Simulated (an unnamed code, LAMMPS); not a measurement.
# A ladder of settings on aqueous K+ and SO4 2-, 3.7 mol of salt per kg of water at 280 K (156 atoms)

Aim: see how far forces, energy, pressure and gap of aqueous K+ and SO4 2-, 3.7 mol of salt per kg of water at 280 K (156 atoms) move when the settings change, and what each change costs. A setting counts as converged where the r.m.s. difference of forces stays under 1 % of the r.m.s. force.

Method: Kohn-Sham DFT, PBE+D3(BJ), PAW (set soft_2), plane waves, in the unnamed code.

## (1) Set-up

The cell holds 156 atoms: 57 O, 3 S, 90 H and 6 K. Its edges and angles: a = 11.510 Å, b = 11.510 Å, c = 11.510 Å, α = 90.0°, β = 90.0°, γ = 90.0°. 45 H2O, 6 K+, 3 SO4 2- placed at random, at 1.45 g/cm³; overlaps pushed apart, then 10 ps at 420 K with Joung-Cheatham ions (J. Phys. Chem. B 112, 9020 (2008)); MMFF94 bonds, angles, torsions, charges and radii (Halgren, J. Comput. Chem. 17, 490 (1996)) in harmonic and 12-6 forms; SPC/E water (Berendsen, Grigera and Straatsma, J. Phys. Chem. 91, 6269 (1987)); charges of ions scaled by 0.85. Snapshot after 20 ps at 280 K and fixed volume.

What the set-up can't give: The network of contacts between molecules at the start is that of the classical potential that made the cell, and needn't be the one that DFT or experiment would give. The concentration wasn't checked against solubility and may exceed it. The density was typed from a rule of thumb and may lie off the real one at this temperature. Only the Γ point is sampled in the main run, in a cell whose shortest periodic width is 12 Å.

## (2) The classical run that made the cell

A classical potential makes the cell.

This step: classical MD, Joung-Cheatham ions (J. Phys. Chem. B 112, 9020 (2008)); MMFF94 bonds, angles, torsions, charges and radii (Halgren, J. Comput. Chem. 17, 490 (1996)) in harmonic and 12-6 forms; SPC/E water (Berendsen, Grigera and Straatsma, J. Phys. Chem. 91, 6269 (1987)); charges of ions scaled by 0.85 (LAMMPS 22 Jul 2025 - Update 4).

Input file in.lmp:

```
# aqueous K+ and SO4 2-, 3.7 mol of salt per kg of water
units real
atom_style full
boundary p p p
bond_style harmonic
angle_style harmonic
dihedral_style opls
improper_style harmonic
special_bonds lj 0 0 0.5 coul 0 0 0.75
read_data data.lmp
neigh_modify delay 0 every 1 check yes one 4000
comm_modify cutoff 12.0
timestep 0.5
thermo_style custom step time temp pe press density
thermo_modify norm yes
# push overlapping molecules apart
pair_style soft 2.6
pair_coeff * * 0.0
variable a equal ramp(1,60)
fix ad all adapt 1 pair soft a * * v_a
velocity all create 420 370922 mom yes dist gaussian
fix lim all nve/limit 0.03
fix lan all langevin 420 420 50 370923 zero yes
thermo 1000
run 3000 post no
unfix ad
pair_style lj/cut/coul/long 9.0
pair_modify mix arithmetic tail yes
pair_coeff 1 1 0.0763 3.0960   # O
pair_coeff 2 2 0.2681 3.4180   # S
pair_coeff 3 3 0.1553 3.1660   # O
pair_coeff 4 4 0.0000 1.0000   # H
pair_coeff 5 5 0.4297 2.8384   # K
kspace_style pppm 1.0e-4
# [... 18 lines left out ...]
compute msd all msd com yes
thermo 5000
fix md all nvt temp 280 280 100
run 20000 post no
print "== T280: mean square displacement over the hold $(c_msd[4]:%.2f) A^2"
unfix md
uncompute msd
write_dump all custom T280.dump id type xs ys zs modify sort id
```

Started as:

```sh
$ lmp -in in.lmp -log none -nocite
```

Numbers of over 12 decimals in the logs are rounded to 6 here.

Log:

```text
LAMMPS (22 Jul 2025 - Update 4)
Reading data file ...
  orthogonal box = (0 0 0) to (11.51024 11.51024 11.51024)
  156 atoms
  orthogonal box = (0 0 0) to (11.51024 11.51024 11.51024)
  102 bonds
  63 angles
   Step          Time           Temp          PotEng         Press         Density
         0   0              420            0.79362241     334.27709      1.4520015
      1000   500            377.22668      1.6934862      51942.045      1.4520015
      2000   1000           432.04049      1.4178706      54832.648      1.4520015
      3000   1500           397.35252      1.3773456      60364.41       1.4520015
PPPM initialization ...
  G vector (1/distance) = 0.31067064
  grid = 8 8 8
  estimated relative force accuracy = 5.0877537e-05
   Step          Time           Temp          PotEng         Press         Density
      3000   1500           397.35252     -1.5916459      68599.937      1.4520015
      3100   1550           397.35252     -9.5337076     -689.05651      1.4520015
      3200   1600           397.35252     -9.91619        614.71487      1.4520015
      3300   1650           397.35252     -9.9947203      3178.4501      1.4520015
Minimization stats:
  Stopping criterion = max iterations
  Energy initial, next-to-last, final =
     -1.59164588055301  -9.99452237575322  -9.99472025071266
  Force two-norm initial, final = 728.24535 10.195457
  Iterations, force evaluations = 300 590
   Step          Time           Temp          PotEng         Press         Density
         0   0              420           -9.9947203      3492.1148      1.4520015
      1000   500            388.31355     -8.7497418      11675.285      1.4520015
      2000   1000           449.40343     -8.7408209      4463.0742      1.4520015
   Step          Time           Temp          PotEng         Press         Density
      2000   1000           633.25028     -9.206107      -20726.575      1.4520015
[... 5 lines left out ...]
   Step          Time           Temp          PotEng         Press         Density
[... 4 lines left out ...]
   Step          Time           Temp          PotEng         Press         Density
[... 2 lines left out ...]
     25000   24000          321.09241     -9.3828833     -3150.8194      1.4520015
     30000   29000          285.33861     -9.3797298     -2877.8131      1.4520015
     35000   34000          250.7792      -9.3494222     -886.11457      1.4520015
     37000   36000          291.22071     -9.2538203      3004.8334      1.4520015
== T280: mean square displacement over the hold 3.92 A^2
```

The input also reads data.lmp (atoms, bonds and types; not printed here).

## (3) Plane-wave single point

This run is the reference for what follows, at a cutoff of 420 eV.

Input file input.yaml:

```yaml
crystal:
  lattice:
    - [11.51024, 0.0, 0.0]
    - [0.0, 11.51024, 0.0]
    - [0.0, 0.0, 11.51024]
  atoms:
    - { symbol: O, position: [0.90198, 0.82594, 0.06988] }
    - { symbol: S, position: [0.88998, 0.78069, 0.18718] }
    - { symbol: O, position: [0.77253, 0.7964, 0.2241] }
    - { symbol: O, position: [0.91959, 0.65898, 0.18551] }
    - { symbol: O, position: [0.97436, 0.84079, 0.25787] }
    - { symbol: O, position: [0.02815, 0.34562, 0.73956] }
    - { symbol: S, position: [0.94568, 0.38595, 0.8248] }
    - { symbol: O, position: [0.88104, 0.47628, 0.77104] }
    - { symbol: O, position: [0.8703, 0.29493, 0.86649] }
    - { symbol: O, position: [0.01014, 0.43276, 0.92361] }
    - { symbol: O, position: [0.51547, 0.47731, 0.84773] }
    - { symbol: S, position: [0.46813, 0.45198, 0.9601] }
    - { symbol: O, position: [0.35204, 0.42093, 0.93805] }
    - { symbol: O, position: [0.52536, 0.35743, 0.01609] }
    - { symbol: O, position: [0.47606, 0.55648, 0.03045] }
    - { symbol: O, position: [0.84697, 0.45763, 0.23635] }
    - { symbol: H, position: [0.81126, 0.42146, 0.16589] }
    - { symbol: H, position: [0.88296, 0.53371, 0.21476] }
    - { symbol: O, position: [0.29235, 0.38685, 0.16517] }
    - { symbol: H, position: [0.31916, 0.38397, 0.08259] }
    - { symbol: H, position: [0.21889, 0.34119, 0.17338] }
    - { symbol: O, position: [0.68735, 0.20006, 0.76059] }
    - { symbol: H, position: [0.63176, 0.18418, 0.82544] }
    - { symbol: H, position: [0.76214, 0.22991, 0.7932] }
    - { symbol: O, position: [0.06068, 0.31031, 0.11611] }
    - { symbol: H, position: [0.00046, 0.32191, 0.17764] }
    - { symbol: H, position: [0.03256, 0.34435, 0.04129] }
    - { symbol: O, position: [0.17352, 0.87994, 0.55543] }
    - { symbol: H, position: [0.10561, 0.90924, 0.60102] }
    - { symbol: H, position: [0.24704, 0.89853, 0.59782] }
    - { symbol: O, position: [0.98043, 0.9545, 0.67386] }
    - { symbol: H, position: [0.98714, 0.93156, 0.75738] }
    [... 118 atom lines left out ...]
    - { symbol: K, position: [0.18337, 0.51075, 0.807] }
    - { symbol: K, position: [0.06708, 0.05071, 0.15127] }
    - { symbol: K, position: [0.68017, 0.97331, 0.08357] }
    - { symbol: K, position: [0.65956, 0.61137, 0.1496] }
    - { symbol: K, position: [0.89673, 0.80538, 0.46275] }
    - { symbol: K, position: [0.26107, 0.60101, 0.35514] }
kpoints:
  mp_grid: { grid: [1, 1, 1] }
hamiltonian:
  xc: pbe
  dispersion: d3bj
scf:
  occupations: { method: fixed }
output:
  forces: true
  stress: true
  populations: intrinsic
  dos:
    method: { smearing: { sigma: 0.08 } }
    de: 0.1
    projected: { site_lists: { H: [H], K: [K], O: [O], S: [S] } }
  eigenvalues: true
  write_density: true
  write_potential: true
  volumetric_format: npy
```

Started as:

```sh
$ dft run input.yaml --threads 8 --pin off --max-ram 15872MiB --backend cpu --events-out ev --progress --plain --runs-dir out
```

Log:

```text
Engine: dft, aarch64-unknown-linux-gnu
Pseudopotentials: kind: paw
Pseudopotential: O, paw, valence charge 6, recommended cutoff 420 eV (normal), O.paw
Pseudopotential: S, paw, valence charge 6, recommended cutoff 420 eV (normal), S.paw
Pseudopotential: H, paw, valence charge 1, recommended cutoff 420 eV (normal), H.paw
Pseudopotential: K, paw, valence charge 9, recommended cutoff 420 eV (normal), K.paw
[... 5 lines on functional and potentials left out ...]
Crystal: 156 atoms, lattice volume = 1524.941 Å³
Basis set: ecut = 420 eV, 29711 PW (Γ), exchange–correlation on 160×160×160 points (8 copies of the dense FFT grid, shifted against one another)
Bands: 408, of which v1, the nominal top of the filled ones, is band 252 counted from 1 (251 counted from 0)
Symmetry: 1 space group operations
Space group: P1 (ITA 1), of the structure as read, at distance tolerance 1.2e-4 Å
k-points: 1
[... 9 lines on functional and potentials left out ...]
Initial density: superposition of atomic densities (neutral atoms: chi_scale 0, normalization atom), corrected by the library's trained network
Initial wavefunctions: pseudopotential atomic-orbital guess
Functional: x = pbe(κ = 0.804, μ = 0.219515), c = pbe(β = 0.066725)
SCF iter   1: F=—  HF=-45736.505039 eV  |F-HF|=—  |Δ(HF+E_count)|=         —  Δρ=2.97e-3  dr2=1.23e-1  ethr=1.77e-3  ⟨swp⟩=4.0  Hψ=1577  notcnv=0  defer=154
preconditioner: auto → Resta (q_TF=auto, 2.269 Å⁻¹)  ε∞=2.4  [insulator: Δε(μ)=4.371 eV  Ē_g=17.660 eV  n_scr=304 (ndim 8)  ℏωp=21.0 eV  f_vac=0.210  ε∞_Penn≈2.4]
SCF iter   2: F=—  HF=-45736.405622 eV  |F-HF|=—  |Δ(HF+E_count)|=   9.94e-2  Δρ=1.42e-3  dr2=2.54e-2  ethr=2.44e-5  ⟨swp⟩=2.0  Hψ=715  notcnv=0  defer=154
SCF iter   3: F=—  HF=-45736.399324 eV  |F-HF|=—  |Δ(HF+E_count)|=   6.30e-3  Δρ=5.86e-4  dr2=6.32e-3  ethr=5.04e-6  ⟨swp⟩=2.0  Hψ=507  notcnv=0  defer=154
SCF iter   4: F=—  HF=-45736.398670 eV  |F-HF|=—  |Δ(HF+E_count)|=   6.55e-4  Δρ=1.68e-4  dr2=5.50e-4  ethr=1.25e-6  ⟨swp⟩=2.0  Hψ=504  notcnv=0  defer=154
SCF iter   5: F=—  HF=-45736.398775 eV  |F-HF|=—  |Δ(HF+E_count)|=   1.05e-4  Δρ=8.79e-5  dr2=1.08e-4  ethr=1.09e-7  ⟨swp⟩=2.0  Hψ=505  notcnv=0  defer=154
SCF iter   6: F=—  HF=-45736.398781 eV  |F-HF|=—  |Δ(HF+E_count)|=   6.93e-6  Δρ=3.66e-5  dr2=1.63e-5  ethr=2.13e-8  ⟨swp⟩=2.0  Hψ=505  notcnv=0  defer=149
SCF iter   7: F=—  HF=-45736.398745 eV  |F-HF|=—  |Δ(HF+E_count)|=   3.61e-5  Δρ=1.01e-5  dr2=1.37e-6  ethr=3.23e-9  ⟨swp⟩=2.0  Hψ=660  notcnv=0  defer=149
SCF iter   8: F=—  HF=-45736.398746 eV  |F-HF|=—  |Δ(HF+E_count)|=   1.09e-6  Δρ=4.21e-6  dr2=2.27e-7  ethr=2.71e-10  ⟨swp⟩=2.0  Hψ=503  notcnv=0  defer=149
SCF iter   9: F=-45736.398746 eV  HF=-45736.398746 eV  |F-HF|=6.08e-9  |Δ(HF+E_count)|=   2.87e-8  Δρ=1.44e-6  dr2=2.54e-8  ethr=1.98e-11  ⟨swp⟩=24.0  Hψ=3916  notcnv=0
SCF 1 converged in 9 iterations: F = -45736.398746 eV  dr2 = 2.54e-8
  greatest PAW one-centre occupation: 0.988 electrons in one spin orbital (limit 2), on the K atom at site 155 (counted from 0), in its partial waves of l = 0
SCF converged after 9 iterations
Free energy (F): -45736.398746 eV
Harris-Foulkes:  -45736.398746 eV  (|F-HF|=6.08e-9)
Internal energy: -45736.398746 eV  (E = F + TS)
E sigma→0 (E₀):  -45736.398746 eV
Fermi energy:    -0.450506 eV
--- Per-component energies (eV) ---
  E_band       = -4404.427507
  E_kinetic    = 13156.822966
  E_local      = -39066.470864  (includes V_loc(G=0)·N_el)
  E_nonlocal   = 3051.723931
  E_hartree    = 14210.375276
  E_xc         = -6099.221491
  E_vxc        = -7638.583525  (∫ρ·V_xc dr)
  E_paw        = -15588.771020  (= ΣΔE_a)
  E_vpaw       = -2328.702882  (= ΣTr[D̂ρ^β])
  E_aug_tail   = 0.038867  (compensation charges beyond the density's cutoff)
  E_ewald      = -15392.434154
  E_disp       = -8.462257  (pairwise vdW)
  E_smearing   = -0.000000  (= −TS)
  E_closure    = -0.000000  (closes the sum)
  Σ components = -45736.398746   (vs F -45736.398746, Δ=0.00e0)
--- Forces (eV/Å), atoms counted from 1 ---
  atom   1  O      0.47509263     0.43509205    -1.27949159
  atom   2  S      0.32525488     1.41415021    -1.49758420
  atom   3  O     -2.88448191     0.78399317     1.21587741
  atom   4  O      0.33819795    -2.80843485     0.69173654
  atom   5  O      0.71744201     1.65115800     1.85079151
  atom   6  O      2.41770293    -1.88934364    -1.05871275
  atom   7  S      0.93234732     1.00296910     1.10453250
  atom   8  O     -2.49113552     3.28076935    -1.07306971
  atom   9  O     -1.53483698    -2.09075042     0.53098539
  atom  10  O      0.80698241     0.08870141     1.46497237
  atom  11  O      2.68562926     0.82273172    -3.37932554
  atom  12  S      0.08701253     1.93732520     0.58726261
  atom  13  O     -5.52506185    -1.47425619    -0.03968316
  atom  14  O      2.12065961    -2.92371476     1.71483017
[...]
atom 155  K     -0.19806446    -0.08518687     0.86913331
  atom 156  K      0.34842886    -0.17104003    -0.90655434
  max |Σ_I F_I| component: 7.43e-5 eV/Å
--- Stress (GPa, compression-positive) ---
        1.152006      -0.057049      -0.063876
       -0.057049       1.392339      -0.298427
       -0.063876      -0.298427       1.732768
  P = ⅓ Tr σ = 1.4257 GPa (14.257 kbar)
--- Band table (eV) ---
  k-point 0: bands = ["-28.5674", "-28.4552", "-28.3167", "-28.1393", [... 392 levels ...], "12.0504", "12.1036", "12.1243", "12.1473", "12.1597", "12.2436", "12.2777", "12.3008", "12.3510", "12.3888", "12.4028", "12.4824"]
--- intrinsic populations: 156 sites ---
  site symbol       q [e]
     0      O      6.9315
     1      S      3.4819
     2      O      6.9637
[...]
155      K      8.1466
  spilling = 0.000000 (of n_electrons = 504.000000)
```

Run time: 14 s. Hardware: 8 threads of Arm Neoverse V1, shared host; peak memory 2 GiB.

The run gave:

| Quantity | Value |
| --- | --- |
| free energy | -45736.3987 eV |
| free energy per atom | -293.1820 eV/atom |
| SCF cycles | 9 |
| pressure | 1.426 GPa |
| r.m.s. force component | 0.7571 eV/Å |
| longest force | 5.719 eV/Å |
| Fermi energy | -0.4505 eV |
| gap (highest filled to lowest empty level) | 4.321 eV |

The r.m.s. force component of 0.76 eV/Å and the pressure of 1.4 GPa set the scale for the differences below.

## (4) K-mesh 2×2×2

Large cells are often run on few k-points; this run checks whether the reference had enough.

input.yaml, the sections that differ from step 3:

```yaml
kpoints:
  mp_grid: { grid: [2, 2, 2] }
output:
  forces: true
  stress: true
  populations: true
  dos:
    method: { smearing: { sigma: 0.08 } }
    de: 0.1
    projected: { site_lists: { H: [H], K: [K], O: [O], S: [S] } }
  eigenvalues: true
# crystal, hamiltonian, scf: as in step 3
```

Log:

```text
[...]
Crystal: 156 atoms, lattice volume = 1524.941 Å³
Basis set: ecut = 420 eV, 29711 PW (Γ), exchange–correlation on 160×160×160 points (8 copies of the dense FFT grid, shifted against one another)
Bands: 408, of which v1, the nominal top of the filled ones, is band 252 counted from 1 (251 counted from 0)
Symmetry: 1 space group operations
[...]
k-points: 8
[...]
SCF iter   1: F=—  HF=-45736.546754 eV  |F-HF|=—  |Δ(HF+E_count)|=         —  Δρ=2.97e-3  dr2=1.23e-1  ethr=1.77e-3  ⟨swp⟩=4.0  Hψ=12615  notcnv=0  defer=1232
[...]
SCF iter   8: F=—  HF=-45736.439873 eV  |F-HF|=—  |Δ(HF+E_count)|=   1.09e-6  Δρ=4.20e-6  dr2=2.27e-7  ethr=2.69e-10  ⟨swp⟩=2.0  Hψ=4014  notcnv=0  defer=1202
SCF iter   9: F=-45736.439873 eV  HF=-45736.439873 eV  |F-HF|=5.94e-9  |Δ(HF+E_count)|=   2.85e-8  Δρ=1.44e-6  dr2=2.55e-8  ethr=1.98e-11  ⟨swp⟩=16.2  Hψ=24021  notcnv=0
SCF 1 converged in 9 iterations: F = -45736.439873 eV  dr2 = 2.55e-8
[...]
SCF converged after 9 iterations
Free energy (F): -45736.439873 eV
[...]
Internal energy: -45736.439873 eV  (E = F + TS)
E sigma→0 (E₀):  -45736.439873 eV
Fermi energy:    -0.450520 eV
[...]
Σ components = -45736.439873   (vs F -45736.439873, Δ=0.00e0)
--- Forces (eV/Å), atoms counted from 1 ---
  atom   1  O      0.47474066     0.43747394    -1.28229148
  atom   2  S      0.32270028     1.41318420    -1.49721260
  atom   3  O     -2.88564135     0.78463362     1.21595370
  atom   4  O      0.33968252    -2.81127042     0.69215878
[...]
atom 156  K      0.34833616    -0.17085063    -0.90617803
  max |Σ_I F_I| component: 6.90e-5 eV/Å
--- Stress (GPa, compression-positive) ---
        1.154952      -0.056582      -0.063605
       -0.056582       1.394445      -0.298468
       -0.063605      -0.298468       1.734954
  P = ⅓ Tr σ = 1.4281 GPa (14.281 kbar)
--- Band table (eV; the first three rows and the last of 8) ---
[...]
--- Löwdin populations: 156 sites ---
  site symbol       q [e]
     0      O      6.7926
     1      S      3.4380
     2      O      6.8133
[...]
155      K      8.1496
  spilling = 0.011554 (of n_electrons = 504.000000)
```

Elapsed: 2.2 min, on 8 threads; peak memory 12 GiB.

The program notes that it cut back its work space to fit the memory limit.

Forces differ from the reference by 0.77 meV/Å r.m.s., 0.10 % of their size, well within a tolerance of 1 %; the energy by -0.26 meV/atom. It took 2.2 min and 9 cycles; the reference's time can't be set against it, since the two runs asked for unlike analyses.

(Continued in part 2 of 4.)

[Logs are printed without paths, hosts, clocks, repeated set-up lines and the standing remarks that a program may print on its own settings, such as how far it seeks lower states.]

[Hosts, paths, dates, database ids (printed as entryN), source tags and the programs' standing remarks are cut or masked in the printed files.]

[The MMFF94 radii named for the starting cell were scaled by 0.96; in molecules described by MMFF94, hydrogen bound to N, O or S took a small fixed 12-6 site in their place.]
